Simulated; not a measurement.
# The substitutional impurity Ag_Sr in SrO (Fm-3m) at charge +1, part 2 of 2

How does the lattice of SrO (Fm-3m) respond to Ag_Sr at charge +1, and which states lie at the filling edge? The model is a cell of 54 host atoms with 1 Sr taken out and 1 Ag put in.

Plane-wave PAW DFT, r2SCAN; relaxation and single points of a defect supercell at fixed charge in a uniform background.

So far: The starting structure; Relaxing the atoms, r2SCAN.

## 3. Single point

Level of this step: plane-wave PAW DFT, r2SCAN; single point of a charged defect supercell on the structure relaxed with r2SCAN; PAW set soft_1.

Defect states can disperse in a cell of this size, so the energy is taken again at a 2×2×2 shifted mesh, on the relaxed structure. This run also reports how far each state near the gap is spread.

The sampling is now a 2×2×2 shifted mesh.

File qp1.point/input.yaml:

```yaml
crystal:
  checkpoint: "../qp1.relax_smeared.run"
  host: checkpoint
total_charge: 1
basis:
  ecutwfc: 500
  xc_grid: 2
hamiltonian:
  xc: r2scan
  pseudopotentials: { kind: paw, paw: { folder: soft_1 } }
kpoints:
  mp_grid: { grid: [2, 2, 2], shift: [0.5, 0.5, 0.5] }
scf:
  occupations: { method: fermi_dirac, width: 0.01 }
  max_iter: 100
output:
  forces: true
  eigenvalues: true
  charged_corrections:
    epsilon: 3.86
    static_epsilon: 21.43
    defect_position: [0.5, 0.5, 0.5]
  eigenstates: { localisation: true }
  populations: true
  band_densities: [{ bands: [v1, v1] }, { bands: [c1, c1] }]
  write_density: true
  write_potential: true
  volumetric_format: npy
  elf: true
checkpoint:
  read: "../qp1.relax_smeared.run"
  write: "../qp1.point.run"
  compress: false
  write_wavefunctions: false
  write_every: 100000
```

Command:

```bash
dft run input.yaml --threads 4 --pin off --max-ram 15073MiB --backend cpu --events-out ev --progress --plain --runs-dir out
```

Numbers of over 12 decimals in the logs are rounded to 6 here.

The log of the run:

```text
[...]
crystal.checkpoint: the structure is that of <dir>, a `relax` run, at its step 15: its result, under r2scan at a charge of 1 e; 54 atoms read, 0 with a starting moment; crystal.structure_sha256 for this input is
[...]
Crystal: 54 atoms, lattice volume = 927.516 Å³
Basis set: ecut = 500 eV, 23505 PW (Γ), exchange–correlation on 160×160×160 points (8 copies of the dense FFT grid, shifted against one another)
Bands: 274, of which v1, the nominal top of the filled ones, is band 220 counted from 1 (219 counted from 0)
Symmetry: 1 space group operations
[...]
k-points: 4 of 8 (time reversal used)
[...]
Stability of the state it starts from, as read at its close in the unpolarized treatment: not read negative (Ritz values of 1 − χ₀K, real part plus size of imaginary part, from 0.98 to 1.0, by its mixing steps under no symmetry)
[...]
SCF iter   1: F=—  HF=-115481.350835 eV  |F-HF|=—  |Δ(HF+E_count)|=         —  Δρ=7.79e-4  dr2=3.62e-3  dr2_τ=1.73e-4  ethr=4.55e-7  ⟨swp⟩=12.8  Hψ=10681  notcnv=0  defer=21
eigensolver tolerance schedule calibrated: the retry pair's looser diagonalisation under-reported the residual by θ = 0.45 (0.12/decade); [...]
[...]
SCF iter   2: F=—  HF=-115481.350104 eV  |F-HF|=—  |Δ(HF+E_count)|=   7.31e-4  Δρ=3.91e-4  dr2=5.62e-4  dr2_τ=1.18e-4  ethr=4.55e-7  ⟨swp⟩=3.0  Hψ=2038  notcnv=0  defer=27
[...]
SCF iter   8: F=-115481.351700 eV  HF=-115481.351700 eV  |F-HF|=1.86e-9  |Δ(HF+E_count)|=   3.52e-8  Δρ=1.24e-6  dr2=1.14e-8  dr2_τ=7.69e-10  ethr=1.67e-11  ⟨swp⟩=19.2  Hψ=10138  notcnv=0
SCF 1 converged in 8 iterations: F = -115481.351700 eV  dr2 = 1.14e-8
[...]
SCF converged after 8 iterations
Free energy (F): -115481.351700 eV
[...]
Internal energy: -115481.351700 eV  (E = F + TS)
E sigma→0 (E₀):  -115481.351700 eV
Fermi energy:    7.744101 eV
[...]
--- Forces (eV/Å), atoms counted from 1 ---
  atom   1  Sr     0.00272444     0.00007902     0.00038416
  atom   2  O     -0.00021313    -0.00007934     0.00036014
  [... 12 atoms left out ...]
  atom  15  Sr     0.00290762     0.00043551     0.00027587
  [... 11 atoms left out ...]
  atom  27  Ag    -0.00010393     0.00010804    -0.00057456
  [... 1 atom left out ...]
  atom  29  Sr     0.00311448    -0.00144998    -0.00208937
  atom  30  O     -0.00924152     0.01962857     0.00244578
  [... 2 atoms left out ...]
  atom  33  Sr     0.00232990    -0.00191942    -0.00089667
  atom  34  O     -0.00793237     0.00678196     0.02084821
  [... 1 atom left out ...]
  atom  36  O      0.00116912    -0.00609138    -0.00500688
  [... 9 atoms left out ...]
  atom  46  O     -0.00097102     0.00611645     0.00603653
  [... 1 atom left out ...]
  atom  48  O      0.00778908    -0.00721102    -0.02048149
  [... 3 atoms left out ...]
  atom  52  O      0.00879191    -0.01987933    -0.00300166
  [... 2 atoms left out ...]
  max |Σ_I F_I| component: 4.92e-3 eV/Å
--- Charged-cell corrections in eV (Makov–Payne, q = +1.000 e, ε = 3.860 of the electrons, 21.430 with the ions) ---
[...]
E_corr1          = +0.552417  (monopole, q²α_M/2εL)
  F Makov-Payne    = n/a  (the rows are of the electrons' constant alone; dft place-levels tells what screens the charge)
[...]
--- Band table (eV) ---
[...]
[... further k-points left out ...]
--- Löwdin populations: 54 sites ---
  site symbol       q [e]
     0     Sr      8.3322
     1      O      7.3521
  [... 12 atoms left out ...]
    14     Sr      8.3256
  [... 11 atoms left out ...]
    26     Ag     17.9722
  [... 1 atom left out ...]
    28     Sr      8.3256
    29      O      7.2530
  [... 2 atoms left out ...]
    32     Sr      8.3255
    33      O      7.2606
  [... 1 atom left out ...]
    35      O      7.1246
  [... 9 atoms left out ...]
    45      O      7.1246
  [... 1 atom left out ...]
    47      O      7.2606
  [... 3 atoms left out ...]
    51      O      7.2530
  [... 2 atoms left out ...]
  spilling = 0.016948 (of n_electrons = 440.000000)
--- Band densities, each state counted as filled ---
  window                                       electrons  max residual (eV)  cut levels
  bands: [v1, v1]                               2.000000             2.2e-9           0
  bands: [c1, c1]                               2.000000             1.6e-4           0
```

It took 2.4 min on 4 threads of Arm Neoverse V1, shared host; peak memory 5.8 GiB; 9.2 min of CPU time.

Under r2SCAN at a 2×2×2 shifted mesh the largest force component on this structure is 0.03 eV/Å.

States next to the filling edge at the first k-point, on the run's own zero (eigenstates.tsv). The participation number counts the atoms that a state is spread over, of 54; bands count from 0.

```csv
spin,band,energy (eV),occupation,participation,largest share on,share
both,214,7.377,2.00,21.5,O18,0.07
both,215,7.397,2.00,17.4,O20,0.09
both,216,7.403,2.00,16.7,O12,0.09
both,217,7.438,2.00,14.8,O34,0.11
both,218,7.475,2.00,25.5,O48,0.06
both,219,7.486,2.00,18.8,O28,0.07
both,220,8.010,0.00,6.4,Ag27,0.29
both,221,11.876,0.00,46.7,Sr17,0.04
both,222,11.881,0.00,46.1,Sr17,0.04
both,223,11.934,0.00,46.6,Sr1,0.03
both,224,11.979,0.00,35.4,Ag27,0.08
```

Under r2SCAN at the first k-point of a 2×2×2 shifted mesh, the highest filled state is spread over 19 of 54 atoms, and the lowest empty one, 0.52 eV above it, is spread over 6 of 54 atoms.

Löwdin populations of the atoms near the centre, and their excess over far atoms of the same element, which can also hold differences between inequivalent host sites (the log counts sites from 0):

```csv
atom,distance from the centre (Å),electrons,excess
Ag27,0.00,17.972,-
O36,2.08,7.125,-0.244
O46,2.09,7.125,-0.244
O52,2.61,7.253,-0.115
O30,2.62,7.253,-0.115
O34,2.64,7.261,-0.108
O48,2.64,7.261,-0.108
Sr33,3.62,8.325,-0.003
```

Smooth density of the highest filled band in the ac plane at fractional y = 0.500, through the centre, with atoms of Sr and Ag within 0.45 Å of it.

Values in Å⁻³, 13 rows by 16 columns, each cell a mean:
```
0.000 0.000 0.000 0.000 0.001 0.000 0.000 0.000 0.000 0.000 0.000 0.000 0.000 0.000 0.000 0.000
0.000 0.000 0.000 0.000 0.000 0.000 0.000 0.001 0.000 0.000 0.000 0.000 0.001 0.001 0.000 0.000
0.000 0.000 0.000 0.000 0.000 0.000 0.000 0.000 0.000 0.000 0.000 0.000 0.000 0.001 0.001 0.000
0.000 0.000 0.000 0.000 0.000 0.000 0.000 0.000 0.000 0.000 0.000 0.000 0.000 0.000 0.000 0.000
0.000 0.000 0.000 0.000 0.000 0.000 0.000 0.000 0.000 0.000 0.000 0.000 0.000 0.000 0.001 0.000
0.000 0.001 0.001 0.000 0.000 0.000 0.004 0.015 0.015 0.001 0.000 0.000 0.001 0.001 0.000 0.001
0.000 0.000 0.000 0.001 0.000 0.000 0.000 0.040 0.061 0.006 0.000 0.000 0.000 0.001 0.001 0.000
0.001 0.001 0.000 0.001 0.000 0.000 0.000 0.004 0.007 0.005 0.000 0.000 0.000 0.000 0.001 0.000
0.000 0.001 0.000 0.000 0.000 0.000 0.000 0.000 0.000 0.000 0.000 0.000 0.000 0.000 0.000 0.000
0.000 0.001 0.000 0.000 0.000 0.000 0.000 0.000 0.000 0.000 0.000 0.000 0.000 0.000 0.000 0.000
0.000 0.001 0.001 0.000 0.000 0.000 0.000 0.000 0.000 0.000 0.000 0.000 0.000 0.000 0.000 0.000
0.000 0.000 0.000 0.001 0.000 0.000 0.000 0.000 0.000 0.000 0.000 0.000 0.000 0.000 0.000 0.000
0.000 0.000 0.000 0.000 0.000 0.000 0.000 0.000 0.000 0.000 0.000 0.000 0.000 0.000 0.000 0.000
```
Columns run along a (10.9 Å), rows up along c (10.9 Å). Atoms in or near the plane, at fractional coordinates: Sr at (0.17, 0.17), Sr at (0.17, 0.50), Sr at (0.17, 0.83), Sr at (0.50, 0.17), Ag at (0.50, 0.50), Sr at (0.50, 0.83), Sr at (0.83, 0.17), Sr at (0.83, 0.50), Sr at (0.83, 0.83).

Smooth density of the lowest empty band in the ac plane at fractional y = 0.500, through the centre, with atoms of Sr and Ag within 0.45 Å of it.

Values in Å⁻³, 13 rows by 16 columns, each cell a mean:
```
0.00 0.00 0.00 0.00 0.00 0.00 0.00 0.00 0.00 0.00 0.00 0.00 0.00 0.00 0.00 0.00
0.00 0.00 0.00 0.00 0.00 0.00 0.00 0.00 0.00 0.00 0.00 0.00 0.00 0.00 0.00 0.00
0.00 0.00 0.00 0.00 0.00 0.00 0.00 0.00 0.00 0.00 0.00 0.00 0.00 0.00 0.00 0.00
0.00 0.00 0.00 0.00 0.00 0.00 0.00 0.00 0.00 0.00 0.00 0.00 0.00 0.00 0.00 0.00
0.00 0.00 0.00 0.00 0.00 0.00 0.00 0.00 0.00 0.00 0.00 0.00 0.00 0.00 0.00 0.00
0.00 0.00 0.00 0.00 0.00 0.00 0.01 0.15 0.05 0.01 0.00 0.00 0.00 0.00 0.00 0.00
0.00 0.00 0.00 0.00 0.00 0.00 0.03 0.23 0.39 0.07 0.00 0.00 0.00 0.00 0.00 0.00
0.00 0.00 0.00 0.00 0.00 0.00 0.00 0.01 0.08 0.01 0.00 0.00 0.00 0.00 0.00 0.00
0.00 0.00 0.00 0.00 0.00 0.00 0.00 0.00 0.00 0.00 0.00 0.00 0.00 0.00 0.00 0.00
0.00 0.00 0.00 0.00 0.00 0.00 0.00 0.00 0.00 0.00 0.00 0.00 0.00 0.00 0.00 0.00
0.00 0.00 0.00 0.00 0.00 0.00 0.00 0.00 0.00 0.00 0.00 0.00 0.00 0.00 0.00 0.00
0.00 0.00 0.00 0.00 0.00 0.00 0.00 0.00 0.00 0.00 0.00 0.00 0.00 0.00 0.00 0.00
0.00 0.00 0.00 0.00 0.00 0.00 0.00 0.00 0.00 0.00 0.00 0.00 0.00 0.00 0.00 0.00
```
Columns run along a (10.9 Å), rows up along c (10.9 Å). Atoms in or near the plane, at fractional coordinates: Sr at (0.17, 0.17), Sr at (0.17, 0.50), Sr at (0.17, 0.83), Sr at (0.50, 0.17), Ag at (0.50, 0.50), Sr at (0.50, 0.83), Sr at (0.83, 0.17), Sr at (0.83, 0.50), Sr at (0.83, 0.83).

Valence density in the ac plane at fractional y = 0.500, through the centre, with atoms of Sr and Ag within 0.45 Å of it. It is the smooth field of the valence electrons, not physical close to the nuclei.

Ten steps, logarithmic in the rise over the least value, from '_' (0 e/Å³) to '@' (18 e/Å³), each cell a mean:
```
________________________________________________..____________
__..::----::..__________..------..__________..------::________
__..--++++++==::________::==++++==::________::==++++++--..____
____--++++++++==::______::==++++++++::______..==++++++++--..__
____..--++++++++--________--++++++++==..______::==++++++==::__
______..--==++==--..________::==++++--::________::--==++==::__
__________..::::..____________..::::::..____________..::::..__
______________________________________________________________
______..________________......__________________..____________
__..::----::..__________::--==--..__________..------::________
__..--++++++==::______..--**##%%**--________::==++++++--..____
____--++++++++==::______::**%%@@@@**--______..==++++++++--..__
____..--++++++++--________--##@@@@##==..______::==++++++==::__
______..--==++==--..________--++****==..________::--==++==::__
__________..::::..____________..::::::..____________..::::..__
__________________________________....________________________
__________________________..__________________....____________
__..::----::..__________::--==--::__________..------::..______
__..--++++++==::______..--++++++==--________::==++++++--..____
____--++++++++==::______::==++++++++::______..==++++++++--..__
____..--++++++++--________--++++++++--..______::==++++++==::__
______..--==++==--..________::======--..________..--======::__
__________..::::..____________..::::..______________..::::..__
______________________________________________________________
```
Columns run along a (10.9 Å), rows up along c (10.9 Å). Atoms in or near the plane, at fractional coordinates: Sr at (0.17, 0.17), Sr at (0.17, 0.50), Sr at (0.17, 0.83), Sr at (0.50, 0.17), Ag at (0.50, 0.50), Sr at (0.50, 0.83), Sr at (0.83, 0.17), Sr at (0.83, 0.50), Sr at (0.83, 0.83).

From the caveats of place-levels on the r2SCAN run of this state at a 2×2×2 shifted mesh, each cut to its opening words:

- charge +1: its alignment with the host at atomic sites is doubtful: the cell is too small to show whether the defect's potential has decayed: take a larger one

## 4. Outcome

```
charge                                                                 : +1
total moment                                                           : none, the run has no spin polarisation
energy over the lowest state of this charge, uncorrected               : 0.10 eV
energy gained in the first finished relaxation of this state as set up : 0.95 eV, from the randomly displaced start
largest displacement from the ideal sites                              : 0.49 Å
neighbours of Ag27                                                     : O 2.09, O 2.09, O 2.61, O 2.61, O 2.64, O 2.64 Å
correction by place-levels, image charge and alignment (r2SCAN)        : 0.11 eV
move of Ag27 off its site                                              : 0.00 Å
highest filled state at the first k-point                              : spread over 19 of 54 atoms
lowest empty state at the first k-point                                : 0.52 eV above it, spread over 6 of 54 atoms
```

**Reading.** At charge +1 the cell relaxes by 0.95 eV from its start (a figure that depends in part on that start) in its first finished relaxation; after the last one (r2SCAN) atoms stand up to 0.49 Å from the ideal sites; at the first k-point the highest filled state is spread over 19 of 54 atoms and the lowest empty one lies 0.52 eV above it. place-levels (r2SCAN) holds charge +1 at 2 μB (lowest) and 0 μB (0.10 eV over the lowest), and puts (+1/0) at 0.27 eV above the valence top, with a gap of 3.80 eV. Another run of this charge, with another spin or start, lies 0.10 eV lower under r2SCAN at a 2×2×2 shifted mesh, a margin that sampling or further relaxation can turn. The energy fell by 0.950 eV from the randomly displaced start; against the sites as typed, O46 ends farthest off, by 0.49 Å, once the mean shift is taken out. Fixed occupations did not converge here, and a width of 0.01 eV did. Keep in mind: r2SCAN makes the gap too small and tends to spread out bound carriers; spin–orbit coupling, which can matter with heavy atoms, is left out.

[Logs are printed without paths, hosts, clocks, repeated set-up lines and the standing remarks that a program may print on its own settings, such as how far it seeks lower states.]

[Hosts, paths, dates, database ids (printed as entryN), source tags and the programs' standing remarks are cut or masked in the printed files.]

[A defect's name tells the site on which it was built; relaxed atoms can leave that site.]

[For some hosts the program warned that the k-mesh of the response run may be too coarse for force constants and the static dielectric constant; such warnings are not shown here.]
